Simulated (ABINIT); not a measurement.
# Excitons of CdSe (Cadmoselite) on ever denser meshes, part 2 of 3

Aim: the absorption spectrum of CdSe (Cadmoselite) with electron-hole interaction, and what each part of the kernel does.

ABINIT 10.8.3; PBE and many-body steps on it, plane waves. Known limits of the many-body steps: not at the basis limit; mesh may overstate the screening; no spin-orbit coupling; coarse k mesh; bindings not settled in the k mesh.

So far. Step 4 (Self-energy, 3×3×2 mesh, 299 bands, screening to 163.3 …): The gap on the mesh goes from 0.68 eV to 1.26 eV, a correction of +0.58 eV. Step 5 (Excitons): The lowest state lies at 1.203 eV, 0.054 eV under the direct gap.

The database entry behind the starting cell differs from later determinations by our own check (inner coordinate of an old entry), so it need not match the best structure at ambient conditions.

## (6) Model screening

Level of this step: Bethe-Salpeter equation on PBE with a scissors shift, plane waves, norm-conserving pseudopotentials (ABINIT).

Contents of run.abi:

```
acell 3*1.0 Angstrom
rprim 
  4.300000000016 -0.000000000004 0.000000000000
  -2.150000000005 3.723909236288 0.000000000000
  0.000000000000 0.000000000000 7.020000000000
ntypat 2
znucl 48 34
natom 4
typat 1 1 2 2
xred 
  0.333333333333 0.666666666667 0.000000000000
  0.666666666667 0.333333333333 0.500000000000
  0.333333333333 0.666666666667 0.385000000000
  0.666666666667 0.333333333333 0.885000000000
pp_dirpath "pseudos"
pseudos "Cd.upf, Se.upf"
ecut 48
ngkpt 3 3 2
nshiftk 1
shiftk 0 0 0
kptopt 1
chksymbreak 0
istwfk *1
occopt 1
irdwfk 1
optdriver 99
bs_calctype 1
mbpt_sciss 0.580 eV
bs_loband 42
nband 45
bs_exchange_term 1
bs_coulomb_term 21
bs_coupling 0
bs_algorithm 1
bs_freq_mesh 0 4 0.05 eV
zcut 0.1 eV
ecuteps 3
ecutwfn 24
inclvkb 2
mdf_epsinf 49.5
irdden 1
indata_prefix "in"
outdata_prefix "out"
tmpdata_prefix "tmp"
```

On the command line:

```sh
> OMP_NUM_THREADS=1 mpirun -n 4 abinit run.abi > log
```

Numbers of over 12 decimals in the logs are rounded to 6 here.

Output:

```text
.Version 10.8.3 of ABINIT. v10.8.2 released Aug 2026.

 Symmetries : space group P6_3 m c (#186); Bravais hP (primitive hexag.)
[... echo of the input left out ...]
== DATASET  1 ==================================================================
-   mpi_nproc: 4, omp_nthreads: 1 (-1 if OMP is not activated)

--- !DatasetInfo
iteration_state: {dtset: 1, }
dimensions: {natom: 4, nkpt: 6, mband: 45, nsppol: 1, nspinor: 1, nspden: 1, mpw: 4281, }
cutoff_energies: {ecut:  24.0, pawecutdg:  -1.0, }
electrons: {nelect:   8.80000000E+01, charge:   0.00000000E+00, occopt:   1.00000000E+00, tsmear:   1.00000000E-02, }

 Exciton: Calculation of dielectric properties by solving the Bethe-Salpeter equation
 in frequency domain and reciprocal space on a transitions basis set.
 Based on a program developed by L. Reining, V. Olevano, F. Sottile,
 S. Albrecht, and G. Onida. Incorporated in ABINIT by M. Giantomassi.

.Using double precision arithmetic ; gwpc =  8

[... cell and pseudopotentials left out ...]
--------------------------------------------------------------------------------

 ==== K-mesh for the wavefunctions ====
 Number of points in the irreducible wedge :     6
[... list of points left out ...]
 Together with 12 symmetry operations and time-reversal symmetry
 yields    18 points in the full Brillouin Zone.

 ==== Q-mesh for the screening function ====
 Number of points in the irreducible wedge :     6
[... list of points left out ...]
 Together with 12 symmetry operations and time-reversal symmetry
 yields    18 points in the full Brillouin Zone.

 vcoul_init : cutoff-mode = AUXILIARY_FUNCTION
 q-points for optical limit:   1
     1)      0.000010    0.000020    0.000030
 setmesh: FFT mesh size selected  =    24x   24x   40
[...]
q = (  0.000000  0.000000  2.111330) [r.l.u.]
 Number of electrons calculated from density =   87.4942; Expected =   88.0000
 average of density, n =  0.115339
 r_s =    1.2744
 omega_plasma =   32.7600 [eV]

. Writing resonant excitonic Hamiltonian on file out_BSR; file size=   0.00 [Gb].
 Direct diagonalization of the resonant excitonic Hamiltonian, Matrix size= 54
. Using LAPACK sequential version.
 Excitonic eigenvalues in eV up to n=   32
   1.21473   1.21475   1.23276   3.21447   3.21799   3.22786   4.14856   4.15378
   4.15389   4.16217   4.16852   4.16862   4.28331   4.30151   4.30170   4.30344
   4.30363   4.31244   4.90457   4.90546   4.90853   4.90856   4.90876   4.90886
   4.91733   4.91760   4.91847   4.91850   4.92315   4.92320   5.12933   5.13575

 First excitonic eigenvalue=    1.21 [eV]
 Last  excitonic eigenvalue=    6.81 [eV]

 GW  direct gap       1.26  0.00 [eV]
 EXC direct gap       1.21  0.00 [eV]
 EXC binding energy   0.04  0.00 [eV]

 Excitonic eigenvalues up to the GW energy gap [eV]
  1 (  1.21  0.00)
  2 (  1.21  0.00)
  3 (  1.23  0.00)

 Macroscopic dielectric function:
 omega [eV] <KS_RPA_nlf>  <GW_RPA_nlf>  <BSE>
   0.0000  47.6570   0.0000  27.3212   0.0000  28.3336   0.0000
   0.0500  47.8718   0.9437  27.3586   0.1534  28.3751   0.1711
   0.1000  48.5278   1.9457  27.4713   0.3097  28.5006   0.3455
[...]
0.4000  66.1298  15.9251  29.9550   1.5032  31.2845   1.7012
   0.4500  73.0023  22.9624  30.7484   1.7928  32.1814   2.0382

 Writing KS-RPA macroscopic dielectric function without local fields to file: out_RPA_NLF_MDF
 Writing GW-RPA macroscopic dielectric function without local fields to file: out_GW_NLF_MDF
 Writing EXC Macroscopic dielectric function to file: out_EXC_MDF

== END DATASET(S) ==============================================================
================================================================================

 -outvars: echo values of variables after computation  --------
           etotal      0.0000000000E+00
            nband          45
             nkpt           6
          spgroup         186
 [... the other variables as echoed above ...]

 Calculation completed.
```

Elapsed: 4.8 s, on 4 MPI ranks of Arm Neoverse V2, shared host; peak memory 0.68 GiB.

This step gave:

| Item | Value |
| --- | --- |
| direct gap of the transition levels | 1.257 eV |
| transitions in the window | 54 |
| first strong exciton (over a fiftieth of the strongest listed) | 1.215 eV |
| lowest state | 1.215 eV |
| binding of the lowest state below the direct gap | 0.04227 eV |
| Coulomb term of one mesh cell | 0.06532 eV |

The binding is 0.65 times the screened Coulomb term of one mesh cell (0.07 eV), so it is not shown settled.

The lowest state lies at 1.215 eV, 0.042 eV under the direct gap.

The ε₂ has structure finer than the step of the table below, so its rows give means over 0.2 eV, whole bins alone (the curve runs from 0 to 3.95 eV). Peaks (eV: height): BSE 1.20: 149; no electron-hole interaction 1.25: 151; Kohn-Sham, no shift 0.70: 149.

Mean over the three Cartesian directions of q; broadening 0.1 eV; transition window only. Limits: finite bands, cutoff and mesh; no spin-orbit coupling; coarse k mesh; exciton not shown settled in the k mesh. Table of ε₂ by photon energy; means over each step:

```
photon energy (eV)    BSE  no electron-hole interaction  Kohn-Sham, no shift
               0.2  0.731                         0.652                 4.68
               0.4   1.74                          1.53                 17.9
               0.6   3.61                          3.10                 94.1
               0.8   8.49                          6.91                 74.9
               1.0   30.8                          21.9                 14.9
               1.2    119                           105                 5.43
               1.4   44.3                          64.0                 2.74
               1.6   10.8                          13.5                 1.65
               1.8   4.56                          5.29                 1.13
               2.0   2.51                          2.79                0.885
               2.2   1.61                          1.74                0.844
               2.4   1.17                          1.23                 1.22
               2.6  0.964                         0.983                 4.08
               2.8  0.999                         0.948                 3.60
               3.0   1.83                          1.41                 1.26
               3.2   5.26                          4.56                 1.28
               3.4   2.26                          3.21                 2.98
               3.6   1.20                          1.26                 10.9
               3.8   1.62                          1.38                 7.93
```

## (7) Empty states on the mesh, 6×6×4 mesh, 56 bands

This step: DFT, PBE, plane waves, norm-conserving pseudopotentials.

Edit run.abi of step 6 so:

```diff
@@ -17,3 +17,3 @@
 ecut 48
-ngkpt 3 3 2
+ngkpt 6 6 4
 nshiftk 1
@@ -22,21 +22,10 @@
 chksymbreak 0
+iscf -2
+irdden 1
 istwfk *1
-occopt 1
-irdwfk 1
-optdriver 99
-bs_calctype 1
-mbpt_sciss 0.580 eV
-bs_loband 42
-nband 45
-bs_exchange_term 1
-bs_coulomb_term 21
-bs_coupling 0
-bs_algorithm 1
-bs_freq_mesh 0 4 0.05 eV
-zcut 0.1 eV
-ecuteps 3
-ecutwfn 24
-inclvkb 2
-mdf_epsinf 49.5
-irdden 1
+nband 56
+nbdbuf 4
+tolwfr 1e-09
+nstep 60
+prtvol 0
 indata_prefix "in"
```

Output:

```text
.Version 10.8.3 of ABINIT. v10.8.2 released Aug 2026.

 Symmetries : space group P6_3 m c (#186); Bravais hP (primitive hexag.)
[... echo of the input left out ...]
== DATASET  1 ==================================================================
-   mpi_nproc: 4, omp_nthreads: 1 (-1 if OMP is not activated)

--- !DatasetInfo
iteration_state: {dtset: 1, }
dimensions: {natom: 4, nkpt: 21, mband: 56, nsppol: 1, nspinor: 1, nspden: 1, mpw: 12082, }
cutoff_energies: {ecut:  48.0, pawecutdg:  -1.0, }
[...]
0.15399    0.17981    0.18044    0.18044    0.20533    0.25722    0.39574    0.39574
   0.40515    0.43673    0.43673    0.46365    0.52594    0.52638    0.52638    0.56114
 prteigrs : prtvol=0 or 1, do not print more k-points.

== END DATASET(S) ==============================================================
================================================================================

 -outvars: echo values of variables after computation  --------
            nband          56
             nkpt          21
          spgroup         186
 [... the other variables as echoed above ...]

 Calculation completed.
```

Wall time 94 s (4 MPI ranks); peak memory 0.6 GiB; 6.2 min of CPU time.

Numbers from this step:

```
gap                                                           : 0.6773 eV
k of the valence top                                          : 0, 0, 0
k of the conduction bottom                                    : 0, 0, 0
least direct gap                                              : 0.6773 eV
k points computed                                             : 21
lowest point of the top converged band, above the valence top : 6.235 eV
```

On this mesh the gap is 0.677 eV.

## (8) k mesh (6×6×4)

This step: Bethe-Salpeter equation on PBE with a scissors shift, plane waves, norm-conserving pseudopotentials.

Edit run.abi of step 7 so:

```diff
@@ -22,10 +22,21 @@
 chksymbreak 0
-iscf -2
+istwfk *1
+occopt 1
+irdwfk 1
+optdriver 99
+bs_calctype 1
+mbpt_sciss 0.580 eV
+bs_loband 42
+nband 45
+bs_exchange_term 1
+bs_coulomb_term 21
+bs_coupling 0
+bs_algorithm 1
+bs_freq_mesh 0 4 0.05 eV
+zcut 0.1 eV
+ecuteps 3
+ecutwfn 24
+inclvkb 2
+mdf_epsinf 49.5
 irdden 1
-istwfk *1
-nband 56
-nbdbuf 4
-tolwfr 1e-09
-nstep 60
-prtvol 0
 indata_prefix "in"
```

Output:

```text
.Version 10.8.3 of ABINIT. v10.8.2 released Aug 2026.

 Symmetries : space group P6_3 m c (#186); Bravais hP (primitive hexag.)
[... echo of the input left out ...]
== DATASET  1 ==================================================================
-   mpi_nproc: 4, omp_nthreads: 1 (-1 if OMP is not activated)

--- !DatasetInfo
iteration_state: {dtset: 1, }
dimensions: {natom: 4, nkpt: 21, mband: 45, nsppol: 1, nspinor: 1, nspden: 1, mpw: 4281, }
cutoff_energies: {ecut:  24.0, pawecutdg:  -1.0, }
electrons: {nelect:   8.80000000E+01, charge:   0.00000000E+00, occopt:   1.00000000E+00, tsmear:   1.00000000E-02, }

 Exciton: Calculation of dielectric properties by solving the Bethe-Salpeter equation
 in frequency domain and reciprocal space on a transitions basis set.
 Based on a program developed by L. Reining, V. Olevano, F. Sottile,
 S. Albrecht, and G. Onida. Incorporated in ABINIT by M. Giantomassi.

.Using double precision arithmetic ; gwpc =  8

[... cell and pseudopotentials left out ...]
--------------------------------------------------------------------------------

 ==== K-mesh for the wavefunctions ====
 Number of points in the irreducible wedge :    21
[... list of points left out ...]
 Together with 12 symmetry operations and time-reversal symmetry
 yields   144 points in the full Brillouin Zone.

 ==== Q-mesh for the screening function ====
 Number of points in the irreducible wedge :    21
[... list of points left out ...]
 Together with 12 symmetry operations and time-reversal symmetry
 yields   144 points in the full Brillouin Zone.

 vcoul_init : cutoff-mode = AUXILIARY_FUNCTION
 q-points for optical limit:   1
     1)      0.000010    0.000020    0.000030
 setmesh: FFT mesh size selected  =    24x   24x   40
[...]
q = (  0.000000  0.000000  2.111330) [r.l.u.]
 Number of electrons calculated from density =   87.4967; Expected =   88.0000
 average of density, n =  0.115343
 r_s =    1.2744
 omega_plasma =   32.7605 [eV]

. Writing resonant excitonic Hamiltonian on file out_BSR; file size=   0.00 [Gb].
 Direct diagonalization of the resonant excitonic Hamiltonian, Matrix size= 432
. Using LAPACK sequential version.
 Excitonic eigenvalues in eV up to n=   32
   1.22726   1.22726   1.24452   2.37194   2.37195   2.37354   2.37355   2.75016
   2.75602   2.75602   2.75969   2.75969   2.76108   2.76631   2.76704   2.76705
   2.77011   2.77068   2.77068   2.88031   2.88170   3.23741   3.23842   3.23903
   3.37767   3.37770   3.37880   3.38130   3.38130   3.38139   3.38277   3.38292

 First excitonic eigenvalue=    1.23 [eV]
 Last  excitonic eigenvalue=    6.87 [eV]

 GW  direct gap       1.26  0.00 [eV]
 EXC direct gap       1.23  0.00 [eV]
 EXC binding energy   0.03  0.00 [eV]

 Excitonic eigenvalues up to the GW energy gap [eV]
  1 (  1.23  0.00)
  2 (  1.23  0.00)
  3 (  1.24  0.00)

 Macroscopic dielectric function:
 omega [eV] <KS_RPA_nlf>  <GW_RPA_nlf>  <BSE>
   0.0000   9.1980   0.0000   6.2738   0.0000   6.4160   0.0000
   0.0500   9.2256   0.1210   6.2789   0.0208   6.4215   0.0226
   0.1000   9.3098   0.2493   6.2942   0.0419   6.4381   0.0455
[...]
0.4000  11.5566   2.0163   6.6292   0.2013   6.8029   0.2206
   0.4500  12.4293   2.8997   6.7355   0.2393   6.9194   0.2631

 Writing KS-RPA macroscopic dielectric function without local fields to file: out_RPA_NLF_MDF
 Writing GW-RPA macroscopic dielectric function without local fields to file: out_GW_NLF_MDF
 Writing EXC Macroscopic dielectric function to file: out_EXC_MDF

== END DATASET(S) ==============================================================
================================================================================

 -outvars: echo values of variables after computation  --------
           etotal      0.0000000000E+00
            nband          45
             nkpt          21
          spgroup         186
 [... the other variables as echoed above ...]

 Calculation completed.
```

The job ended after 19 s (4 MPI ranks; peak memory 1.7 GiB).

Numbers from this step:

```
direct gap of the transition levels                            : 1.257 eV
transitions in the window                                      : 432
first strong exciton (over a fiftieth of the strongest listed) : 1.227 eV
lowest state                                                   : 1.227 eV
binding of the lowest state below the direct gap               : 0.02974 eV
Coulomb term of one mesh cell                                  : 0.03266 eV
```

The binding is 0.91 times the screened Coulomb term of one mesh cell (0.03 eV), so it is not shown settled.

The lowest state lies at 1.227 eV, 0.030 eV under the direct gap.

The window of bands is narrower than in the first exciton run, so this row is not like for like with it.

## (9) Empty states on the mesh, 9×9×6 mesh, 56 bands

This step: DFT, PBE, plane waves, norm-conserving pseudopotentials.

Edit run.abi of step 8 so:

```diff
@@ -17,3 +17,3 @@
 ecut 48
-ngkpt 6 6 4
+ngkpt 9 9 6
 nshiftk 1
@@ -22,21 +22,10 @@
 chksymbreak 0
+iscf -2
+irdden 1
 istwfk *1
-occopt 1
-irdwfk 1
-optdriver 99
-bs_calctype 1
-mbpt_sciss 0.580 eV
-bs_loband 42
-nband 45
-bs_exchange_term 1
-bs_coulomb_term 21
-bs_coupling 0
-bs_algorithm 1
-bs_freq_mesh 0 4 0.05 eV
-zcut 0.1 eV
-ecuteps 3
-ecutwfn 24
-inclvkb 2
-mdf_epsinf 49.5
-irdden 1
+nband 56
+nbdbuf 4
+tolwfr 1e-09
+nstep 60
+prtvol 0
 indata_prefix "in"
```

Output:

```text
.Version 10.8.3 of ABINIT. v10.8.2 released Aug 2026.

 Symmetries : space group P6_3 m c (#186); Bravais hP (primitive hexag.)
[... echo of the input left out ...]
== DATASET  1 ==================================================================
-   mpi_nproc: 4, omp_nthreads: 1 (-1 if OMP is not activated)

--- !DatasetInfo
iteration_state: {dtset: 1, }
dimensions: {natom: 4, nkpt: 48, mband: 56, nsppol: 1, nspinor: 1, nspden: 1, mpw: 12082, }
cutoff_energies: {ecut:  48.0, pawecutdg:  -1.0, }
[...]
0.15399    0.17981    0.18044    0.18044    0.20533    0.25722    0.39574    0.39574
   0.40515    0.43673    0.43673    0.46365    0.52594    0.52638    0.52638    0.56114
 prteigrs : prtvol=0 or 1, do not print more k-points.

== END DATASET(S) ==============================================================
================================================================================

 -outvars: echo values of variables after computation  --------
            nband          56
             nkpt          48
          spgroup         186
 [... the other variables as echoed above ...]

 Calculation completed.
```

The job ended after 3 min (4 MPI ranks; peak memory 0.86 GiB).

This step gave:

| Quantity | Value |
| --- | --- |
| gap | 0.6773 eV |
| k of the valence top | 0, 0, 0 |
| k of the conduction bottom | 0, 0, 0 |
| least direct gap | 0.6773 eV |
| k points computed | 48 |
| lowest point of the top converged band, above the valence top | 6.235 eV |

On this mesh the gap is 0.677 eV.

## (10) k mesh (9×9×6)

This step: Bethe-Salpeter equation on PBE with a scissors shift, plane waves, norm-conserving pseudopotentials.

Edit run.abi of step 9 so:

```diff
@@ -22,10 +22,21 @@
 chksymbreak 0
-iscf -2
+istwfk *1
+occopt 1
+irdwfk 1
+optdriver 99
+bs_calctype 1
+mbpt_sciss 0.580 eV
+bs_loband 42
+nband 45
+bs_exchange_term 1
+bs_coulomb_term 21
+bs_coupling 0
+bs_algorithm 1
+bs_freq_mesh 0 4 0.05 eV
+zcut 0.1 eV
+ecuteps 3
+ecutwfn 24
+inclvkb 2
+mdf_epsinf 49.5
 irdden 1
-istwfk *1
-nband 56
-nbdbuf 4
-tolwfr 1e-09
-nstep 60
-prtvol 0
 indata_prefix "in"
```

Output:

```text
.Version 10.8.3 of ABINIT. v10.8.2 released Aug 2026.

 Symmetries : space group P6_3 m c (#186); Bravais hP (primitive hexag.)
[... echo of the input left out ...]
== DATASET  1 ==================================================================
-   mpi_nproc: 4, omp_nthreads: 1 (-1 if OMP is not activated)

--- !DatasetInfo
iteration_state: {dtset: 1, }
dimensions: {natom: 4, nkpt: 48, mband: 45, nsppol: 1, nspinor: 1, nspden: 1, mpw: 4290, }
cutoff_energies: {ecut:  24.0, pawecutdg:  -1.0, }
[...]
Writing KS-RPA macroscopic dielectric function without local fields to file: out_RPA_NLF_MDF
 Writing GW-RPA macroscopic dielectric function without local fields to file: out_GW_NLF_MDF
 Writing EXC Macroscopic dielectric function to file: out_EXC_MDF

== END DATASET(S) ==============================================================
================================================================================

 -outvars: echo values of variables after computation  --------
           etotal      0.0000000000E+00
            nband          45
             nkpt          48
          spgroup         186
 [... the other variables as echoed above ...]

 Calculation completed.
```

Elapsed: 2 min, on 4 MPI ranks; peak memory 3.5 GiB; 8 min of CPU time.

This step gave:

```
direct gap of the transition levels                            : 1.257 eV
transitions in the window                                      : 1458
first strong exciton (over a fiftieth of the strongest listed) : 1.236 eV
lowest state                                                   : 1.236 eV
binding of the lowest state below the direct gap               : 0.02072 eV
Coulomb term of one mesh cell                                  : 0.02177 eV
```

The binding is 0.95 times the screened Coulomb term of one mesh cell (0.02 eV), so it is not shown settled.

The lowest state lies at 1.236 eV, 0.021 eV under the direct gap.

The ε₂ has structure finer than the step of the table below, so its rows give means over 0.2 eV, whole bins alone (the curve runs from 0 to 3.95 eV). Peaks (eV: height): BSE 1.25: 5.88, 2.15: 3.39, 2.60: 3.38, 3.35: 4.88; no electron-hole interaction 1.25: 5.70, 2.20: 3.34, 2.65: 3.21, 3.40: 4.50; Kohn-Sham, no shift 0.70: 5.61, 1.60: 3.28, 2.05: 3.25, 2.80: 4.57, 3.80: 6.83.

Mean over the three Cartesian directions of q; broadening 0.1 eV; transition window only. Limits: finite bands, cutoff and mesh; no spin-orbit coupling; exciton not shown settled in the k mesh. The ε₂ by photon energy; means over each step:

```csv
photon energy (eV),BSE,no electron-hole interaction,"Kohn-Sham, no shift"
0.2,0.0355,0.0332,0.193
0.4,0.0811,0.0754,0.706
0.6,0.157,0.145,3.56
0.8,0.334,0.299,2.89
1.0,1.04,0.874,0.782
1.2,4.36,3.97,0.854
1.4,2.17,2.51,1.86
1.6,0.747,0.760,2.74
1.8,1.11,0.957,1.55
2.0,2.11,1.94,2.67
2.2,2.80,2.75,2.06
2.4,1.62,1.53,1.32
2.6,2.98,2.79,2.23
2.8,1.80,1.91,4.08
3.0,1.56,1.38,3.17
3.2,2.86,2.40,1.69
3.4,4.33,4.14,2.69
3.6,2.75,2.98,6.11
3.8,1.83,1.70,6.53
```

The window of bands is narrower than in the first exciton run, so this row is not like for like with it.

[end of part 2 of 3]

[Paths, hosts, dates, memory and timing lines, banners, echoed tables and standing remarks are left out of the program output.]

[Logs are printed without paths, hosts, clocks, repeated set-up lines and the standing remarks that a program may print on its own settings, such as how far it seeks lower states.]

[Runs of the session that timed out or met a known fault of the program may be left out.]

[Hosts, paths, dates, database ids (printed as entryN), source tags and the programs' standing remarks are cut or masked in the printed files.]

[G0W0 gaps are taken among the corrected bands and points alone; a level outside them can change the order at an edge.]

[Where the unnamed code stands beside ABINIT at settings called matched, ABINIT's density can come from a denser mesh and the files from another edition; pairs whose starting gaps differed by over 0.03 eV were left out, so agreement reads better than it is.]
